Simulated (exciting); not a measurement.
# Na2S: the S L₂,₃ edge from the Bethe–Salpeter equation, part 3 of 3

Wanted: the near-edge spectrum and the bound core excitons at the S L₂,₃ edge of Na2S.

exciting sodium; X-ray absorption, core-level Bethe-Salpeter equation, exchange and statically screened direct term, Tamm-Dancoff, all-electron LAPW+lo PBEsol.

So far. Step 6 (Exchange alone): Maxima (height): 9.9 eV (0.74), 15.3 eV (0.94), 16.5 eV (0.87), 17.8 eV (0.89) and 19.4 eV (0.91); 2 lower ones aren't listed. The spectrum differs from the independent-particle run by 4 % r.m.s. Step 7 (Direct term alone): Maxima (height): 7.7 eV (1.06), 8.7 eV (1.02), 12.9 eV (0.95), 16.7 eV (0.75) and 18.5 eV (0.76); 3 lower ones aren't listed. Against the singlet run the r.m.s. difference is 4 %. The highest maximum lies at 7.7 eV (1.06), against 7.7 eV (1.00).

The database entry behind the starting cell differs from later determinations by our own check (about 0.15 % long), so it need not match the best structure at ambient conditions.

**9. Ground state with other settings**

Level of this step: all-electron LAPW+lo DFT, PBEsol, ZORA valence, Dirac core, self-consistent field (exciting).

In this try the input is made faulty on purpose, to show what that does.

The input, input.xml:

```
<input>
  <title>Na2S</title>
  <structure speciespath="." autormt="false" epslat="1.0e-5">
    <crystal>
      <basevect>0.0000000000 6.1860184678 6.1860184678</basevect>
      <basevect>6.1860184678 0.0000000000 6.1860184678</basevect>
      <basevect>6.1860184678 6.1860184678 0.0000000000</basevect>
    </crystal>
    <species speciesfile="S.xml" rmt="2.300">
      <atom coord="0.0000000000 0.0000000000 0.0000000000"/>
    </species>
    <species speciesfile="Na.xml" rmt="2.300">
      <atom coord="0.7500000000 0.7500000000 0.7500000000"/>
      <atom coord="0.2500000000 0.2500000000 0.2500000000"/>
    </species>
  </structure>
  <groundstate do="fromscratch" xctype="GGA_PBE_SOL" ngridk="4 4 4" rgkmax="4.5" gmaxvr="14" nempty="8" swidth="0.001" maxscl="100" epsengy="1e-5"/>
</input>
```

The input, SPECIES.xml, added lines:

```
<lo l="L">  <!-- L = 0, 1, 2 -->
  <wf matchingOrder="0" trialEnergy="0.1500" searchE="false"/>
  <wf matchingOrder="1" trialEnergy="0.1500" searchE="false"/>
  <wf matchingOrder="0" trialEnergy="0.9000" searchE="false"/>
</lo>
```

Launch:

```
> OMP_NUM_THREADS=1 mpirun -n 2 exciting
```

Numbers of over 12 decimals in the logs are rounded to 6 here.

The log of the run:

```text
EXCITING SODIUM started
********************************************************************************
* Ground-state run starting from atomic densities                              *
********************************************************************************
+ Starting initialization                                                      +
[... lattice and species ...]
 Spin treatment                             :    spin-unpolarised
 Number of Bravais lattice symmetries       :      48
[...]
+ Self-consistent loop stopped                                                 +
 STATE.OUT is written
********************************************************************************
* Groundstate module stopped                                                   *
********************************************************************************
 Total time spent (seconds)                 :        12.38
- CAUTION! Warnings have been written in file WARNING.OUT !                    -
| EXCITING SODIUM stopped                                                      =
[key lines of the parts left out:]
Total energy                               :      -722.69042195
Fermi energy                               :         0.02076204
```

Run time: 14 s. Hardware: 2 MPI ranks of Arm Neoverse V2, shared host.

Against the second ground state the total energy moves by 814 meV an atom and the gap by 0.08 eV.

**10. Another input**

input.xml: that of step 9 with these lines changed.

```diff
@@ -16,3 +16,19 @@
   </structure>
-  <groundstate do="fromscratch" xctype="GGA_PBE_SOL" ngridk="4 4 4" rgkmax="4.5" gmaxvr="14" nempty="8" swidth="0.001" maxscl="100" epsengy="1e-5"/>
+  <groundstate do="skip" xctype="GGA_PBE_SOL" ngridk="4 4 4" rgkmax="4.5" gmaxvr="14" nempty="8" swidth="0.001" maxscl="100" epsengy="1e-5"/>
+  <xs xstype="BSE" ngridk="3 3 3" ngridq="3 3 3" vkloff="0.097 0.273 0.493" rgkmax="4.5" nempty="30" gqmax="3" lmaxapwwf="5" lmaxemat="3" broad="0.01654" tevout="true">
+    <energywindow intv="5.074 6.737" points="452"/>
+    <screening screentype="full" nempty="51"/>
+    <BSE xas="true" xasspecies="1" xasatom="1" xasedge="L23" bsetype="singlet" nstlxas="1 26"/>
+    <qpointset>
+      <qpoint>0 0 0</qpoint>
+    </qpointset>
+    <plan>
+      <doonly task="xsgeneigvec"/>
+      <doonly task="writepmatxs"/>
+      <doonly task="scrgeneigvec"/>
+      <doonly task="scrwritepmat"/>
+      <doonly task="screen"/>
+      <doonly task="scrcoulint"/>
+    </plan>
+  </xs>
 </input>
```

The input, input.xml for the exchange start (cutoff and plan only):

```
  gqmax="2.5"
  <plan>
    <doonly task="exccoulint"/>
  </plan>
```

The input, input.xml for the last start (plan only):

```
  <plan>
    <doonly task="bse"/>
  </plan>
```

Launch:

```
> OMP_NUM_THREADS=1 mpirun -n 2 exciting
> OMP_NUM_THREADS=1 mpirun -n 2 exciting
> OMP_NUM_THREADS=2 exciting
```

The log of the run:

```text
| EXCITING SODIUM started for task xsgeneigvec ( 301)                          =
One-shot GS runs for BSE calculations
One-shot GS runs for k+qmt/2 grids
Info(xsgeneigvec): Generating eigenvectors for Q-point      1
Info(xsgeneigvec): Generation of eigenvectors finished
| EXCITING SODIUM started for task writepmatxs ( 320)                          =
Info(writepmatxs): Momentum matrix elements finished
| EXCITING SODIUM started for task scrgeneigvec ( 401)                         =
One-shot GS runs for BSE calculations
One-shot GS runs for k+qmt/2 grids
[...]
Info(setup_bse_block): Setting up RR part of hamiltonian
Info(setup_bse_block): Singlet spin state
Info(bse): Diagonalizing RR Hamiltonian (TDA)
Info(bse): Invoking Lapack routine ZHEEVR
      4212 eigen solutions found in the interval:
         i1=       1 i2=    4212
Info(bse): Writing excition energies and oscillator strengths to text file.
Info(makespectrum_dist): Making spectrum using formula for coupling with time reversed AR basis.
Info(makespectrum_dist): Using formalism for vanishing momentum transfer.
Info(writederived): Writing quantities derived from the macroscopic dielectric function.
Info(bselauncher): Spectrum finished for iqmt=  1
Info(bselauncher): All done for BSE type singlet
```

The job ended after 15 min (2 MPI ranks).

Wall time by task: xsgeneigvec 2 s, writepmatxs 3.9 s, scrgeneigvec 1.4 s, scrwritepmat 1.7 s, screen 16 s, scrcoulint 64 s, exccoulint 13 min, bse 54 s.

The input has a fault: the basis cutoff rgkmax is far too low. The spectrum differs from the singlet run by 22 % r.m.s. The highest maximum lies at 8.5 eV (0.81), against 7.7 eV (1.00). The first bright state moves from -0.58 to -0.07 eV. The lowest bare transition of this run lies at 1.19 eV, against 0.63. A small basis shifts bands and core levels against each other.

```csv
E (eV),first run,this run
-3.0,0.03,0.02
-2.0,0.04,0.03
-1.0,0.13,0.06
0.0,0.22,0.21
1.0,0.31,0.26
2.0,0.43,0.32
3.0,0.53,0.49
4.0,0.56,0.50
5.0,0.47,0.42
6.0,0.54,0.39
7.0,0.76,0.47
8.0,0.98,0.71
9.0,0.96,0.77
10.0,0.79,0.71
11.0,0.71,0.61
12.0,0.83,0.56
13.0,0.95,0.65
14.0,0.91,0.76
15.0,0.78,0.74
16.0,0.69,0.63
17.0,0.75,0.57
18.0,0.76,0.64
19.0,0.76,0.66
20.0,0.78,0.63
```

**11. The levels of theory side by side**

```csv
level,curve passes 0.15 (eV),highest maximum (eV),its height
IP,2.3,15.3,0.97
RPA,3.0,15.3,0.94
direct only,-0.9,7.7,1.06
singlet,-0.9,7.7,1.00
```

```csv
E (eV),IP,RPA,direct only,singlet
-3.0,0.01,0.01,0.03,0.03
-2.0,0.01,0.01,0.05,0.04
-1.0,0.02,0.02,0.14,0.13
0.0,0.03,0.03,0.23,0.22
1.0,0.06,0.06,0.33,0.31
2.0,0.14,0.13,0.47,0.43
3.0,0.16,0.15,0.57,0.53
4.0,0.24,0.23,0.59,0.56
5.0,0.35,0.33,0.50,0.47
6.0,0.34,0.32,0.58,0.54
7.0,0.34,0.32,0.82,0.76
8.0,0.39,0.36,1.02,0.98
9.0,0.58,0.53,0.98,0.96
10.0,0.79,0.74,0.80,0.79
11.0,0.75,0.72,0.72,0.71
12.0,0.64,0.62,0.84,0.83
13.0,0.71,0.67,0.95,0.95
14.0,0.82,0.78,0.89,0.91
15.0,0.92,0.89,0.76,0.78
16.0,0.88,0.87,0.67,0.69
17.0,0.82,0.81,0.73,0.75
18.0,0.86,0.86,0.74,0.76
19.0,0.87,0.87,0.73,0.76
20.0,0.89,0.89,0.74,0.78
```

**12. Results**

| Quantity | Value |
| --- | --- |
| absorber and edge | S L₂,₃, atom 1 |
| surroundings | 8 Na at 2.83 Å (cubic, site symmetry m-3m) |
| first bright state | -0.58 eV from the Kohn–Sham onset, on this mesh |
| highest maximum | 7.7 eV |
| cost of the BSE run | 16 min on 2 MPI ranks of Arm Neoverse V2, shared host; the last task ran on as many threads |

Is a core exciton bound? Yes on this mesh: the first bright state (over 5 % of the brightest) lies at -0.58 eV from the Kohn–Sham onset and at -1.21 eV from the lowest bare transition of its own mesh. Exchange alone changes the independent-particle spectrum by 4 % r.m.s. Leaving exchange out of the full kernel changes the spectrum by 4 % r.m.s. With 27 k points the binding energies are rough, and fine structure above the first lines is partly noise of the mesh. The kernel cutoff is low for a compact core orbital, so the effect of exchange is a lower bound. The zero comes from the unshifted 4×4×4 ground-state mesh; it is exact only where the band minimum lies on that mesh. The conduction states carry no spin here, so the exchange coupling to the spinor core hole is only partly held. The Kohn–Sham onset, 149 eV, is no photon energy (tabulated edge of the element: 162.5 eV): the scale needs a rigid shift. Bands and screening come from semilocal DFT, whose small gap overscreens. Vibrations and energy-dependent lifetimes are left out. The structure is a published determination, not relaxed.

[Banner, clock and machine lines of the logs are left out without a mark of their own.]

[Logs are printed without paths, hosts, clocks, repeated set-up lines and the standing remarks that a program may print on its own settings, such as how far it seeks lower states.]

[Hosts, paths, dates, database ids (printed as entryN), source tags and the programs' standing remarks are cut or masked in the printed files.]
